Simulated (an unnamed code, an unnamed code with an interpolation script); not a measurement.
# K2SnCl6 (Fm-3m): what limits a Wannier interpolation of GW, part 2 of 2

Aim: vary the Wannier model and the GW settings for K2SnCl6 (Fm-3m) and see what the interpolated bands lose.

unnamed code; maximally localised Wannier functions, PBEsol, plane waves, PAW; PAW set soft_1. Known limits of the many-body steps: not at the basis limit; no spin-orbit coupling; coarse k mesh.

So far. Step 4 (Wannier model on 4×4×4): Near the gap the model misses directly solved bands by 7.8 meV r.m.s. and by 97 meV at most in the window tested. This tests the starting bands, not the corrections carried with them. Step 6 (G0W0: 4×4×4 mesh, 1037 empty bands, screening to 150 …): The G0W0 gap on the mesh is 4.817 eV.

The database entry behind the starting cell is an old determination (1935), so it need not match the best structure at ambient conditions.

## 7. G0W0: 2×2×2 mesh, 1037 empty bands, screening to 150 eV, PAW set soft_1 files

Level of this step: G0W0 on PBEsol, plane waves, PAW; PAW set soft_1 (unnamed code).

input.yaml reads:

```yaml
crystal:
  lattice:
    - [0.0, 4.9915, 4.9915]
    - [4.9915, 0.0, 4.9915]
    - [4.9915, 4.9915, 0.0]
  atoms:
    - { symbol: K, position: [0.25, 0.25, 0.25] }
    - { symbol: K, position: [0.75, 0.75, 0.75] }
    - { symbol: Sn, position: [0.0, 0.0, 0.0] }
    - { symbol: Cl, position: [0.755, 0.245, 0.245] }
    - { symbol: Cl, position: [0.245, 0.755, 0.245] }
    - { symbol: Cl, position: [0.245, 0.755, 0.755] }
    - { symbol: Cl, position: [0.755, 0.245, 0.755] }
    - { symbol: Cl, position: [0.245, 0.245, 0.755] }
    - { symbol: Cl, position: [0.755, 0.755, 0.245] }
kpoints:
  mp_grid: { grid: [2, 2, 2] }
hamiltonian:
  xc: pbesol
  pseudopotentials: { kind: paw, paw: { folder: soft_1 }, xc_functional: pbe }
scf:
  occupations: { method: fixed }
gw:
  n_empty_bands: 1037
  ecut_chi: 150.0
  qp_bands: [v14, c5]
  screening: { model: contour_deformation }
```

Launch:

```bash
$ dft run input.yaml --threads 2 --pin off --max-ram 92160MiB --backend cuda --events-out ev --progress --plain --runs-dir out --devices 1 --max-vram 13GiB
```

Numbers of over 12 decimals in the logs are rounded to 6 here.

The program printed:

```text
GPUs: using 1 of 1 available (devices: 1).
[...]
GPU FFT provider: cuFFT
GPU libraries: cuBLAS 13.8.2, cuFFT 12.4.0, cuSOLVER 12.3.4
Crystal: 9 atoms, lattice volume = 248.727 Å³
Basis set: ecut = 420 eV, 4909 PW (Γ)
Bands: 46, of which v1, the nominal top of the filled ones, is band 37 counted from 1 (36 counted from 0)
Symmetry: 48 space group operations
[...]
k-points: 3 of 8
[...]
2    24     -0.1754   -19.2597     3.4014   -14.2560  0.7341    -1.8848    -1.7777  root ?
[...]
2    39      9.3005    -8.7796    -4.3242   -14.2476  0.8071    10.4474    10.4443  root
     2    40      9.3005    -8.7796    -4.3242   -14.2476  0.8071    10.4474    10.4443  root
     2    41      9.3608    -5.4285    -3.8103   -10.1517  0.8343    10.2830    10.2737  root
     2    42      9.5879    -4.2811    -3.6414    -8.6383  0.8350    10.3106    10.3037  root
[key lines of the parts left out:]
SCF converged after 9 iterations
Free energy (F): -15359.841778 eV
Fermi energy:    2.122275 eV
```

The job ended after 21 s (1 × NVIDIA H100 80GB HBM3 (shared by 6 runs) with 2 threads of AMD EPYC 7R13 (Zen 3), shared host; peak memory 2 GiB; 26 s of CPU time).

The G0W0 gap on the mesh is 4.797 eV.

## 8. G0W0: 4×4×4 mesh, 482 empty bands, screening to 90 eV, PAW set soft_1 files

Changes to input.yaml since step 7:

```diff
@@ -16,3 +16,3 @@
 kpoints:
-  mp_grid: { grid: [2, 2, 2] }
+  mp_grid: { grid: [4, 4, 4] }
 hamiltonian:
@@ -23,4 +23,4 @@
 gw:
-  n_empty_bands: 1037
-  ecut_chi: 150.0
+  n_empty_bands: 482
+  ecut_chi: 90
   qp_bands: [v14, c5]
```

The program printed:

```text
GPUs: using 1 of 1 available (devices: 1).
[...]
GPU FFT provider: cuFFT
GPU libraries: cuBLAS 13.8.2, cuFFT 12.4.0, cuSOLVER 12.3.4
Crystal: 9 atoms, lattice volume = 248.727 Å³
Basis set: ecut = 420 eV, 4909 PW (Γ)
Bands: 46, of which v1, the nominal top of the filled ones, is band 37 counted from 1 (36 counted from 0)
Symmetry: 48 space group operations
[...]
k-points: 8 of 64
[...]
6    24     -0.1836   -19.2523     3.5431   -14.2604  0.7389    -1.7334    -1.6324  root ?
[...]
7    39      9.1639    -8.6944    -3.9628   -13.9579  0.8220    10.4737    10.4647  root
     7    40      9.5385    -8.8356    -4.1553   -14.3957  0.8215    10.9820    10.9432  root
     7    41      9.5385    -8.8356    -4.1553   -14.3957  0.8215    10.9820    10.9432  root
     7    42      9.8733    -5.7277    -3.6164   -10.3498  0.8344    10.8923    10.8790  root
[key lines of the parts left out:]
SCF converged after 9 iterations
Free energy (F): -15359.907676 eV
Fermi energy:    2.111929 eV
```

Run time: 42 s. Hardware: 1 × NVIDIA H100 80GB HBM3 (shared by 6 runs) with 2 threads; peak memory 1.8 GiB; 64 s of CPU time.

The G0W0 gap on the mesh is 4.796 eV.

## 9. G0W0: 4×4×4 mesh, 1037 empty bands, screening to 150 eV, plasmon pole, PAW set soft_1 files

Changes to input.yaml since step 8:

```diff
@@ -23,5 +23,5 @@
 gw:
-  n_empty_bands: 482
-  ecut_chi: 90
+  n_empty_bands: 1037
+  ecut_chi: 150.0
   qp_bands: [v14, c5]
-  screening: { model: contour_deformation }
+  screening: { model: godby_needs }
```

The program printed:

```text
GPUs: using 1 of 1 available (devices: 1).
[...]
GPU FFT provider: cuFFT
GPU libraries: cuBLAS 13.8.2, cuFFT 12.4.0, cuSOLVER 12.3.4
Crystal: 9 atoms, lattice volume = 248.727 Å³
Basis set: ecut = 420 eV, 4909 PW (Γ)
Bands: 46, of which v1, the nominal top of the filled ones, is band 37 counted from 1 (36 counted from 0)
Symmetry: 48 space group operations
[...]
k-points: 8 of 64
[...]
0    31      1.4704   -21.2732     2.2679   -17.7050  0.7914     0.1594     0.1701  root
[...]
7    39      9.1639    -8.6944    -4.0700   -13.9579  0.8167    10.3548    10.3574  root
     7    40      9.5385    -8.8356    -4.2504   -14.3957  0.8247    10.8693    10.8482  root
     7    41      9.5385    -8.8356    -4.2504   -14.3957  0.8247    10.8693    10.8482  root
     7    42      9.8733    -5.7277    -3.6815   -10.3498  0.8461    10.8194    10.8139  root
[key lines of the parts left out:]
SCF converged after 9 iterations
Free energy (F): -15359.907676 eV
Fermi energy:    2.111929 eV
```

Run time: 4.2 min. Hardware: 1 × NVIDIA H100 80GB HBM3 (shared by 6 runs) with 2 threads; peak memory 9.5 GiB; 7.1 min of CPU time.

The G0W0 gap on the mesh is 4.951 eV.

## 10. Interpolated results

Times are wall times on 1 × NVIDIA H100 80GB HBM3 (shared by 6 runs) with 2 threads of AMD EPYC 7R13 (Zen 3), shared host, good to a factor of about two.

```csv
GW mesh,empty bands,cutoff (eV),frequency,gap on mesh (eV),gap over zone (eV),direct gap (eV),valence width (eV),GW time
4×4×4,1037,150,contour deformation,4.817,4.817,4.817,2.296,2.2 min
2×2×2,1037,150,contour deformation,4.797,4.802,4.802,2.308,21 s
4×4×4,482,90,contour deformation,4.796,4.796,4.796,2.379,42 s
4×4×4,1037,150,plasmon pole,4.951,4.951,4.951,2.535,4.2 min
```

## 11. Results

```json
{
  "4×4×4 mesh, 1037 empty bands, screening to 150 eV, PAW set soft_1 files": "4.82 eV",
  "2×2×2 mesh, 1037 empty bands, screening to 150 eV, PAW set soft_1 files": "4.80 eV",
  "4×4×4 mesh, 482 empty bands, screening to 90 eV, PAW set soft_1 files": "4.80 eV",
  "4×4×4 mesh, 1037 empty bands, screening to 150 eV, plasmon pole, PAW set soft_1 files": "4.95 eV"
}
```

The largest change, +0.13 eV in the gap over the zone, comes with 4×4×4 mesh, 1037 empty bands, screening to 150 eV, plasmon pole, PAW set soft_1 files. The first run is a reference, not a converged one, and where a row moves several settings no single cause can be named. Rows on another GW mesh add that mesh's corrections to the bands of the one model. With 2×2×2 mesh, 1037 empty bands, screening to 150 eV, PAW set soft_1 files the gap over the zone moves by −0.02 eV and that on the mesh by −0.02 eV. With 4×4×4 mesh, 482 empty bands, screening to 90 eV, PAW set soft_1 files the gap over the zone moves by −0.02 eV and that on the mesh by −0.02 eV. With 4×4×4 mesh, 1037 empty bands, screening to 150 eV, plasmon pole, PAW set soft_1 files the gap over the zone moves by +0.13 eV and that on the mesh by +0.13 eV. Gaps over the zone and on the mesh differ where an edge lies off the mesh, or where a GW run starts from another density: the starting gap over the zone is 2.318 eV, on the GW meshes it is 2.318 eV and 2.313 eV. The many-body steps are scalar-relativistic: spin-orbit coupling is not in them.

[Paths, hosts, dates, memory and timing lines, banners, echoed tables and standing remarks are left out of the program output.]

[Logs are printed without paths, hosts, clocks, repeated set-up lines and the standing remarks that a program may print on its own settings, such as how far it seeks lower states.]

[Runs of the session that timed out or met a known fault of the program may be left out.]

[Hosts, paths, dates, database ids (printed as entryN), source tags and the programs' standing remarks are cut or masked in the printed files.]
